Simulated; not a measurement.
# The (111) face of fcc Sr (6-atom slab): surface electronic structure, part 3 of 4

How far below the vacuum do the levels of the (111) face of fcc Sr (6-atom slab) lie, and where along the normal do they sit?

DFT, PBE, plane-wave PAW, default files, scalar-relativistic (the session's first sound run).

So far, work function, upper face (eV): step 3 (relaxing the atoms) 2.58.

**4. Bands by layer (continued)**

Regions along c: top from 23.7 to 29.4 Å, middle from 15.1 to 18.5 Å. The middle region lies between layers and holds no atom.

States with weight above 0.08 nearest the zero at K of the zone, within the window kept, -3.6 to 2.3 eV (levels that the program groups as degenerate share a row):

| E (eV) | weight, total | weight, top | weight, middle |
| --- | --- | --- | --- |
| -0.23 | 1.00 | 0.15 | 0.20 |
| -0.19 | 2.00 | 0.14 | 0.45 |
| -0.17 | 1.00 | 0.24 | 0.04 |
| -0.08 | 2.00 | 0.27 | 0.08 |
| 0.09 | 1.00 | 0.15 | 0.51 |
| 0.10 | 2.00 | 0.27 | 0.43 |
| 0.34 | 2.00 | 0.23 | 0.10 |
| 0.53 | 1.00 | 0.23 | 0.09 |
| 0.67 | 1.00 | 0.20 | 0.20 |
| 0.83 | 2.00 | 0.30 | 0.54 |

States with weight above 0.08 nearest the zero at Γ of the zone, within the window kept, -3.6 to 2.3 eV (levels that the program groups as degenerate share a row):

| E (eV) | weight, total | weight, top | weight, middle |
| --- | --- | --- | --- |
| -1.85 | 1.00 | 0.18 | 0.16 |
| -1.33 | 1.00 | 0.10 | 0.19 |
| 0.10 | 1.00 | 0.23 | 0.14 |
| 0.26 | 1.00 | 0.35 | 0.05 |
| 0.54 | 1.00 | 0.23 | 0.14 |
| 0.96 | 1.00 | 0.20 | 0.16 |
| 1.41 | 1.00 | 0.18 | 0.16 |
| 1.92 | 1.00 | 0.14 | 0.09 |
| 2.12 | 2.00 | 0.49 | 0.23 |
| 2.15 | 2.00 | 0.75 | 0.05 |

States with weight above 0.08 nearest the zero at M of the zone, within the window kept, -3.6 to 2.3 eV (levels that the program groups as degenerate share a row):

| E (eV) | weight, total | weight, top | weight, middle |
| --- | --- | --- | --- |
| -0.70 | 1.00 | 0.15 | 0.27 |
| -0.65 | 1.00 | 0.27 | 0.02 |
| -0.64 | 1.00 | 0.17 | 0.14 |
| 0.04 | 1.00 | 0.08 | 0.29 |
| 0.13 | 1.00 | 0.20 | 0.07 |
| 0.27 | 1.00 | 0.21 | 0.11 |
| 0.36 | 1.00 | 0.10 | 0.09 |
| 0.37 | 1.00 | 0.01 | 0.40 |
| 0.60 | 1.00 | 0.48 | 0.00 |
| 0.60 | 1.00 | 0.49 | 0.00 |

The largest force component on a free atom is 0.013 eV/Å, so the atoms are at rest for these settings too. At the Fermi level the DOS is 8.58 states/eV a cell.

**5. With spin–orbit coupling**

This step: DFT, PBE, plane-wave PAW, default files, with spin-orbit coupling.

Spin–orbit coupling splits and shifts levels of heavy atoms, so the bands are solved again with spinors.

Contents of input.yaml:

```yaml
crystal:
  lattice:
    - [4.3025326315, 0.0, 0.0]
    - [2.1512663157, 3.7261025595, 0.0]
    - [0.0, 0.0, 33.5650159147]
  atoms:
    - { symbol: Sr, position: [0.0, 0.0, 0.755313024] }
    - { symbol: Sr, position: [0.3333333333, 0.3333333333, 0.6550854992] }
    - { symbol: Sr, position: [0.6666666667, 0.6666666667, 0.55233132] }
    - { symbol: Sr, position: [1.0, 0.0, 0.44766868] }
    - { symbol: Sr, position: [0.3333333333, 0.3333333333, 0.3449145008] }
    - { symbol: Sr, position: [0.6666666667, 0.6666666667, 0.244686976] }
kpoints:
  mp_grid: { grid: [12, 12, 1] }
  band_path:
    path:
      - [0.6666666666667, 0.3333333333333, 0.0]
      - [0.0, 0.0, 0.0]
      - [0.5, 0.0, 0.0]
      - [0.6666666666667, 0.3333333333333, 0.0]
    npoints: 20
scf:
  occupations: { method: fermi_dirac, width: 0.05 }
  n_extra_bands: 36
hamiltonian:
  xc: pbe
  pseudopotentials: { kind: paw_fr }
output:
  forces: true
  write_potential: true
  volumetric_format: []
  fatbands: true
magnetization:
  noncollinear: true
  spin_orbit: true
```

On the command line:

```sh
$ dft run input.yaml --threads 2 --pin off --max-ram 4096MiB --backend cpu --events-out ev --progress --plain --runs-dir out
```

Numbers of over 12 decimals in the logs are rounded to 6 here.

The program printed:

```text
[...]
non-collinear run that drives no moment, with spin-orbit: no starting moment large enough to seed its density (crystal.atoms[].spin), no starting occupations that ask for one, no magnetisation constraint and no magnetic field, so the semilocal B_xc is pinned to zero
Crystal: 6 atoms, lattice volume = 538.104 Å³
Basis set: ecut = 420 eV, 10439 PW (Γ), exchange–correlation on 60×60×450 points (8 copies of the dense FFT grid, shifted against one another)
Bands: 96, of which v1, the nominal top of the filled ones, is band 60 counted from 1 (59 counted from 0)
Symmetry: 12 space group operations + 12 with time reversal
[...]
k-points: 19 of 144
Projection manifold: j_resolved (fully-relativistic pseudo-atomic orbitals)
[...]
SCF iter   1: F=—  HF=-21268.904066 eV  |F-HF|=—  |Δ(HF+E_count)|=         —  Δρ=6.64e-3  dr2=8.87e0  dr2_m=0.00e0 (ungated)  ethr=3.10e-3  |M|=0.00e0 ∫|m|=0.00e0 μB  |m|>n=0.0e0 m-floor=0.0e0 τ_xc=0.0e0  β_m=1.00  ⟨swp⟩=13.1  Hψ=6299  notcnv=0  defer=196
[...]
spin=Noncollinear: LDOS preconditioning applied to the charge; magnetization (m_x, m_y, m_z) channels mix plain (no charge-response kernel on spin).
SCF iter   2: F=—  HF=-21269.150052 eV  |F-HF|=—  |Δ(HF+E_count)|=   2.46e-1  Δρ=8.01e-3  dr2=2.76e1  dr2_m=0.00e0 (ungated)  ethr=3.10e-3  |M|=0.00e0 ∫|m|=0.00e0 μB  |m|>n=0.0e0 m-floor=0.0e0 τ_xc=0.0e0  β_m=0.56  ⟨swp⟩=5.9  Hψ=2382  notcnv=0  defer=250  recentre
[...]
SCF iter  10: F=-21268.341488 eV  HF=-21268.341488 eV  |F-HF|=5.17e-10  |Δ(HF+E_count)|=   1.11e-7  Δρ=1.27e-6  dr2=1.60e-8  dr2_m=0.00e0 (ungated)  ethr=1.67e-10  |M|=0.00e0 ∫|m|=0.00e0 μB  |m|>n=0.0e0 m-floor=0.0e0 τ_xc=0.0e0  ⟨swp⟩=26.0  Hψ=10100  notcnv=0
SCF 1 converged in 10 iterations: F = -21268.341488 eV  dr2 = 1.60e-8
[...]
SCF converged after 10 iterations
Magnetization: |M| = 0.0000 μB,  M = (+0.0000, +0.0000, +0.0000) μB
Absolute magnetization: 0.0000 μB (∫|m|)
  site 0: m = (+0.0000, +0.0000, +0.0000) μB, |m| = 0.0000 μB  (R = 1.73 Å)
  site 1: m = (+0.0000, +0.0000, +0.0000) μB, |m| = 0.0000 μB  (R = 1.73 Å)
  site 2: m = (+0.0000, +0.0000, +0.0000) μB, |m| = 0.0000 μB  (R = 1.75 Å)
  site 3: m = (+0.0000, +0.0000, +0.0000) μB, |m| = 0.0000 μB  (R = 1.75 Å)
  site 4: m = (+0.0000, +0.0000, +0.0000) μB, |m| = 0.0000 μB  (R = 1.73 Å)
  site 5: m = (+0.0000, +0.0000, +0.0000) μB, |m| = 0.0000 μB  (R = 1.73 Å)
Free energy (F): -21268.341488 eV
[...]
Internal energy: -21268.273340 eV  (E = F + TS)
E sigma→0 (E₀):  -21268.307414 eV
Entropy (-TS):   -0.068148 eV (-11.358 meV/atom)
Fermi energy:    2.204126 eV
[...]
--- Forces (eV/Å), atoms counted from 1 ---
  atom   1  Sr    -0.00000000    -0.00000000     0.01305602
  atom   2  Sr    -0.00000000    -0.00000000    -0.01057556
  atom   3  Sr     0.00000000     0.00000000    -0.04564800
  atom   4  Sr    -0.00000000    -0.00000000     0.04564800
  atom   5  Sr     0.00000000     0.00000000     0.01057556
  atom   6  Sr     0.00000000     0.00000000    -0.01305602
  max |Σ_I F_I| component: 3.47e-18 eV/Å
--- Band table (eV; the first three rows and the last of 19) ---
  k-point 0: bands = [... 56 lower, 0.3589, 0.3589, 0.8698, 0.8698, 2.3012, 2.3012, 2.4655, 2.4655, ... 32 higher]
  k-point 1: bands = [... 56 lower, 0.4493, 0.4493, 0.9655, 0.9655, 2.3049, 2.3049, 2.4923, 2.4923, ... 32 higher]
  k-point 2: bands = [... 56 lower, 0.7064, 0.7064, 1.2353, 1.2353, 2.3121, 2.3121, 2.5628, 2.5628, ... 32 higher]
  k-point 18: bands = [... 56 lower, 2.1180, 2.1180, 2.1299, 2.1299, 2.2989, 2.2989, 2.3010, 2.3010, ... 32 higher]
```

Wall time 12 min (2 threads of Arm Neoverse V2, shared host); peak memory 3.2 GiB.

Numbers from this step:

| Property | Result |
| --- | --- |
| free energy | -21268.3415 eV |
| energy at zero smearing | -21268.3074 eV |
| smearing term TS | 0.06815 eV |
| Fermi energy | 2.204 eV |
| work function, upper face | 2.584 eV |
| work function, lower face | 2.584 eV |

Electronic bands along the path, in eV, zero at the Fermi level; # counts the bands kept:

| point | #7 | #8 | #9 | #10 | #11 | #12 | #13 | #14 |
| --- | --- | --- | --- | --- | --- | --- | --- | --- |
| K | -0.17 | -0.17 | -0.09 | -0.09 | -0.07 | -0.07 | 0.10 | 0.10 |
| halfway | -1.46 | -1.46 | -0.90 | -0.90 | -0.37 | -0.37 | 0.15 | 0.15 |
| Γ | -2.44 | -2.44 | -1.84 | -1.84 | -1.33 | -1.33 | 0.10 | 0.10 |
| halfway | -1.69 | -1.69 | -1.12 | -1.12 | -0.58 | -0.58 | 0.12 | 0.12 |
| M | -0.70 | -0.70 | -0.65 | -0.65 | -0.64 | -0.64 | 0.04 | 0.04 |
| halfway | -0.48 | -0.48 | -0.42 | -0.42 | -0.40 | -0.40 | 0.04 | 0.04 |
| K | -0.17 | -0.17 | -0.09 | -0.09 | -0.07 | -0.07 | 0.10 | 0.10 |

Side by side:

| quantity | this run | base run | difference |
| --- | --- | --- | --- |
| work function, upper face (eV) | 2.5841 | 2.5834 | 7.0e-4 |
| work function, lower face (eV) | 2.5841 | 2.5834 | 7.0e-4 |

Of the bands kept, 4 cross the Fermi level on this path (spinor bands, one electron each).

**6. With RPBE**

This step: DFT, RPBE, plane-wave PAW, default files, scalar-relativistic.

The run is repeated with RPBE on the same cell, to see how much the levels hang on the functional.

Contents of input.yaml:

```yaml
crystal:
  lattice:
    - [4.3025326315, 0.0, 0.0]
    - [2.1512663157, 3.7261025595, 0.0]
    - [0.0, 0.0, 33.5650159147]
  atoms:
    - { symbol: Sr, position: [0.0, 0.0, 0.755313024] }
    - { symbol: Sr, position: [0.3333333333, 0.3333333333, 0.6550854992] }
    - { symbol: Sr, position: [0.6666666667, 0.6666666667, 0.55233132] }
    - { symbol: Sr, position: [1.0, 0.0, 0.44766868] }
    - { symbol: Sr, position: [0.3333333333, 0.3333333333, 0.3449145008] }
    - { symbol: Sr, position: [0.6666666667, 0.6666666667, 0.244686976] }
kpoints:
  mp_grid: { grid: [12, 12, 1] }
scf:
  occupations: { method: fermi_dirac, width: 0.05 }
  n_extra_bands: 18
hamiltonian:
  xc: rpbe
  pseudopotentials: { kind: paw }
output:
  forces: true
  write_potential: true
  volumetric_format: []
  eigenstates:
    kpoints:
      - [-0.33333333, 0.33333333, 0.0]
      - [-0.36666667, 0.31666667, 0.0]
      - [-0.4, 0.3, 0.0]
      - [-0.43333333, 0.28333333, 0.0]
      - [-0.46666667, 0.26666667, 0.0]
      - [0.5, 0.25, 0.0]
      # [... 40 more points ...]
      - [-0.36666667, 0.26666667, 0.0]
      - [-0.35, 0.3, 0.0]
    e_range: [-8.0, 4.0]
    unfold:
      supercell_matrix: [[1, 0, 0], [0, 1, 0], [0, 0, 1]]
      layers:
        axis: 3
        edges: [0.125516, 0.294801, 0.449886, 0.550114, 0.705199, 0.874484]
```

The program printed:

```text
[...]
Crystal: 6 atoms, lattice volume = 538.104 Å³
Basis set: ecut = 420 eV, 10439 PW (Γ), exchange–correlation on 60×60×450 points (8 copies of the dense FFT grid, shifted against one another)
Bands: 48, of which v1, the nominal top of the filled ones, is band 30 counted from 1 (29 counted from 0)
Symmetry: 12 space group operations
[...]
k-points: 19 of 144
[...]
SCF iter   1: F=—  HF=-21305.604108 eV  |F-HF|=—  |Δ(HF+E_count)|=         —  Δρ=3.06e-3  dr2=3.70e0  ethr=1.77e-3  ⟨swp⟩=13.1  Hψ=6254  notcnv=0  defer=30
[...]
SCF iter   8: F=-21305.536519 eV  HF=-21305.536519 eV  |F-HF|=2.08e-8  |Δ(HF+E_count)|=   1.85e-8  Δρ=9.79e-7  dr2=3.67e-8  ethr=1.67e-10  ⟨swp⟩=23.3  Hψ=8321  notcnv=0
SCF 1 converged in 8 iterations: F = -21305.536519 eV  dr2 = 3.67e-8
[...]
SCF converged after 8 iterations
Free energy (F): -21305.536519 eV
[...]
Internal energy: -21305.465235 eV  (E = F + TS)
E sigma→0 (E₀):  -21305.500877 eV
Entropy (-TS):   -0.071283 eV (-11.881 meV/atom)
Fermi energy:    2.291963 eV
[...]
--- Forces (eV/Å), atoms counted from 1 ---
  atom   1  Sr     0.00000000    -0.00000000     0.08991872
  atom   2  Sr     0.00000000    -0.00000000    -0.01571053
  atom   3  Sr     0.00000000    -0.00000000    -0.04901526
  atom   4  Sr     0.00000000     0.00000000     0.04901526
  atom   5  Sr    -0.00000000     0.00000000     0.01571053
  atom   6  Sr    -0.00000000     0.00000000    -0.08991872
  max |Σ_I F_I| component: 2.78e-17 eV/Å
--- Band table (eV; the first three rows and the last of 19) ---
  k-point 0: bands = [... 26 lower, -0.6487, -0.1313, 0.4653, 0.9846, 2.3714, 2.5510, 2.8393, 3.2697, ... 14 higher]
  k-point 1: bands = [... 26 lower, -0.5561, -0.0409, 0.5549, 1.0791, 2.3762, 2.5790, 2.8648, 3.2737, ... 14 higher]
  k-point 2: bands = [... 26 lower, -0.2876, 0.2195, 0.8097, 1.3454, 2.3873, 2.6535, 2.9336, 3.2690, ... 14 higher]
  k-point 18: bands = [... 26 lower, 2.1055, 2.1454, 2.2086, 2.2086, 2.3881, 2.4081, 2.4081, 2.6621, ... 14 higher]
```

Elapsed: 44 s, on 2 threads; peak memory 0.99 GiB.

This step gave:

* free energy: -21305.5365 eV
* energy at zero smearing: -21305.5009 eV
* smearing term TS: 0.07128 eV
* Fermi energy: 2.292 eV
* work function, upper face: 2.516 eV
* work function, lower face: 2.516 eV

A(k,E), total over k along the path and E. Zero: Fermi level.

Values in eV⁻¹, 12 rows by 16 columns, each cell a mean:
```
 2.2  2.3  5.2  5.6  7.6 12.7 13.9 13.5 10.2  6.5  6.7  6.6  6.4  5.2  2.5  2.3
 5.2  5.1  4.5  6.2  6.5  3.3  2.5  2.7  5.1  6.7  4.4  3.4  3.9  4.4  5.3  5.2
 9.6 10.0  8.4  5.1  3.4  3.1  3.3  3.2  3.2  4.0  6.9  7.5  7.3  7.5  8.9  9.4
 6.6  3.7  2.3  1.7  1.0  0.4  0.4  0.4  0.6  1.4  2.2  3.4  4.8  5.6  7.0  6.8
 0.2  2.2  3.0  2.0  1.8  1.9  1.3  1.5  1.8  1.8  2.1  3.5  2.6  2.0  0.4  0.2
 0.1  0.1  1.4  2.9  2.0  1.7  2.0  1.9  1.8  2.4  2.7  0.6  0.1  0.1  0.1  0.1
 0.0  0.0  0.1  0.6  2.3  2.8  2.3  2.6  2.8  1.6  0.2  0.0  0.0  0.0  0.0  0.0
 0.0  0.0  0.0  0.0  0.1  0.5  1.2  0.9  0.2  0.1  0.0  0.0  0.0  0.0  0.0  0.0
 0.0  0.0  0.0  0.0  0.0  0.0  0.0  0.0  0.0  0.0  0.0  0.0  0.0  0.0  0.0  0.0
 0.0  0.0  0.0  0.0  0.0  0.0  0.0  0.0  0.0  0.0  0.0  0.0  0.0  0.0  0.0  0.0
 0.0  0.0  0.0  0.0  0.0  0.0  0.0  0.0  0.0  0.0  0.0  0.0  0.0  0.0  0.0  0.0
 0.0  0.0  0.0  0.0  0.0  0.0  0.0  0.0  0.0  0.0  0.0  0.0  0.0  0.0  0.0  0.0
```
Columns: k along the path (Å⁻¹) from 0 to 2.30; rows upwards: E (eV) from -7.7 to 2.55.

Peaks of A(k,E) at the labelled points: for each region the eleven nearest the zero at most, each over 6 % of that point's highest, and the highest may be left out; weight and spread sum the levels within three half widths or 0.3 eV, so near peaks share levels. Peaks of the spectral function, the first 40 of 94 rows:

| point | weight on | E (eV) | A (1/eV) | weight near the peak | rms spread of levels (eV) |
| --- | --- | --- | --- | --- | --- |
| K | total | -0.18 | 24.2 | 9 | 0.13 |
| K | total | -0.1 | 20.32 | 9 | 0.13 |
| K | total | 0.1 | 20.2 | 10 | 0.2 |
| K | total | 0.38 | 14.28 | 6 | 0.168 |
| K | total | 0.54 | 9.12 | 6 | 0.196 |
| K | total | 0.68 | 9.269 | 4 | 0.126 |
| K | total | 0.84 | 15.42 | 5 | 0.112 |
| K | total | 0.98 | 15.12 | 7 | 0.189 |
| K | total | 1.22 | 11.66 | 4 | 0.122 |
| K | total | 2.54 | 13.04 | 2 | 0 |
| K | top | -0.16 | 3.28 | 1.232 | 0.127 |
| K | top | 0.1 | 2.808 | 1.315 | 0.19 |
| K | top | 0.38 | 1.761 | 0.864 | 0.183 |
| K | top | 0.54 | 1.881 | 0.977 | 0.182 |
| K | top | 0.68 | 1.806 | 0.75 | 0.128 |
| K | top | 0.84 | 2.799 | 1.132 | 0.114 |
| K | top | 0.98 | 4.369 | 1.897 | 0.187 |
| K | top | 1.22 | 4.325 | 1.372 | 0.121 |
| K | top | 2.54 | 3.705 | 0.576 | 0 |
| K | middle | -0.2 | 3.926 | 1.225 | 0.14 |
| K | middle | 0.1 | 5.966 | 1.573 | 0.155 |
| K | middle | 0.36 | 0.972 | 1.14 | 0.134 |
| K | middle | 0.54 | 1.003 | 0.911 | 0.157 |
| K | middle | 0.68 | 1.77 | 0.816 | 0.106 |
| K | middle | 0.84 | 3.636 | 0.924 | 0.1 |
| K | middle | 0.98 | 1.752 | 1.012 | 0.147 |
| K | middle | 1.24 | 0.616 | 0.29 | 0.114 |
| K | middle | 2.54 | 0.917 | 0.132 | 0 |
| Γ | total | -2.42 | 6.504 | 1 | 0 |
| Γ | total | -1.82 | 6.41 | 1 | 0 |
| Γ | total | -1.3 | 6.355 | 1 | 0 |
| Γ | total | 0.08 | 6.989 | 2 | 0.09 |
| Γ | total | 0.26 | 7.115 | 3 | 0.193 |
| Γ | total | 0.54 | 6.686 | 2 | 0.144 |
| Γ | total | 0.98 | 6.701 | 1 | 0 |
| Γ | total | 1.44 | 6.686 | 1 | 0 |
| Γ | total | 1.96 | 8.428 | 6 | 0.089 |
| Γ | total | 2.18 | 30.92 | 13 | 0.136 |
| Γ | total | 2.36 | 32.68 | 12 | 0.104 |
| Γ | top | -2.42 | 1.502 | 0.232 | 0 |

[end of part 3 of 4]

[Logs are printed without paths, hosts, clocks, repeated set-up lines and the standing remarks that a program may print on its own settings, such as how far it seeks lower states.]

[Hosts, paths, dates, database ids (printed as entryN), source tags and the programs' standing remarks are cut or masked in the printed files.]

[Maps of the electrostatic potential energy from the program leave out the sawtooth potential of an applied field or a dipole correction, so their vacuum need not be flat; work functions include it.]
